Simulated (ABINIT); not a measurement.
WS2 (Tungstenite), treated twice.

It takes space group R3m (No. 160, trigonal). Conventional cell: a = 3.158 Å, b = 3.158 Å, c = 18.490 Å, α = 90.00°, β = 90.00°, γ = 120.00°. W has 6 S at 2.39 to 2.42 Å nearest. Nearest to S lie 3 W at 2.39 Å. S has 3 W at 2.42 Å nearest. Farther neighbours and most contacts between anions are not listed.

```
W S
1.0
     1.57900    0.91164    6.16333
    -1.57900    0.91164    6.16333
     0.00000   -1.82327    6.16333
W S
1 2
Direct
  0.00000 0.00000 0.00000
  0.24970 0.24970 0.24970
  0.41900 0.41900 0.41900
```

The cell and positions come from the Crystallography Open Database and are kept as given unless a step says otherwise. Spin-orbit coupling is left out unless a run names it.

The first (ABINIT, G0W0 on LDA, norm-conserving files, 4×4×4 mesh, 91 bands, screening to 93.9 eV, Godby-Needs plasmon pole) moved the gap on the mesh from 1.30 eV to 1.83 eV.

Question: What gap does the second give (ABINIT, G0W0 on LDA, norm-conserving files, 4×4×4 mesh, 445 bands, screening to 292.8 eV, Godby-Needs plasmon pole)?

1.88 eV, that is +0.05 eV from the first. More bands and a higher cutoff deepen the correlation part, unequally for the two edges.

A denser mesh or path gives a starting gap of 0.94 eV: the GW mesh misses a band edge, so its gaps are not the fundamental one.

The many-body steps are scalar-relativistic: spin-orbit coupling is not in them.

Wall times in the study that this comes from, which may hold more runs than are used here (ABINIT, LDA, WS2, 3 atoms, cutoff 29 Ha), all on 4 MPI ranks of Arm Neoverse V1, shared host:

| run | k-mesh | bands | screening cutoff | frequencies | wall time |
| --- | --- | --- | --- | --- | --- |
| SCF | 8×8×8 | – | – | – | 85 s |
| states at fixed density | 4×4×4 | 649 | – | – | 97 s |
| screening | 4×4×4 | 91 | 3.5 Ha | plasmon pole | 2.1 min |
| G0W0 self-energy | 4×4×4 | 91 | 3.5 Ha | plasmon pole | 24 s |
| screening | 4×4×4 | 445 | 10.8 Ha | plasmon pole | 34 min |
| G0W0 self-energy | 4×4×4 | 445 | 10.8 Ha | plasmon pole | 16 min |

Each time is that of one step. Some steps read the files of earlier runs, which need not all be listed here.

[Paths, hosts, dates, memory and timing lines, banners, echoed tables and standing remarks are left out of the program output.]

[Logs are printed without paths, hosts, clocks, repeated set-up lines and the standing remarks that a program may print on its own settings, such as how far it seeks lower states.]

[Runs of the session that timed out or met a known fault of the program may be left out.]

[Hosts, paths, dates, database ids (printed as entryN), source tags and the programs' standing remarks are cut or masked in the printed files.]

[G0W0 gaps are taken among the corrected bands and points alone; a level outside them can change the order at an edge.]

[Where the unnamed code stands beside ABINIT at settings called matched, ABINIT's density can come from a denser mesh and the files from another edition; pairs whose starting gaps differed by over 0.03 eV were left out, so agreement reads better than it is.]
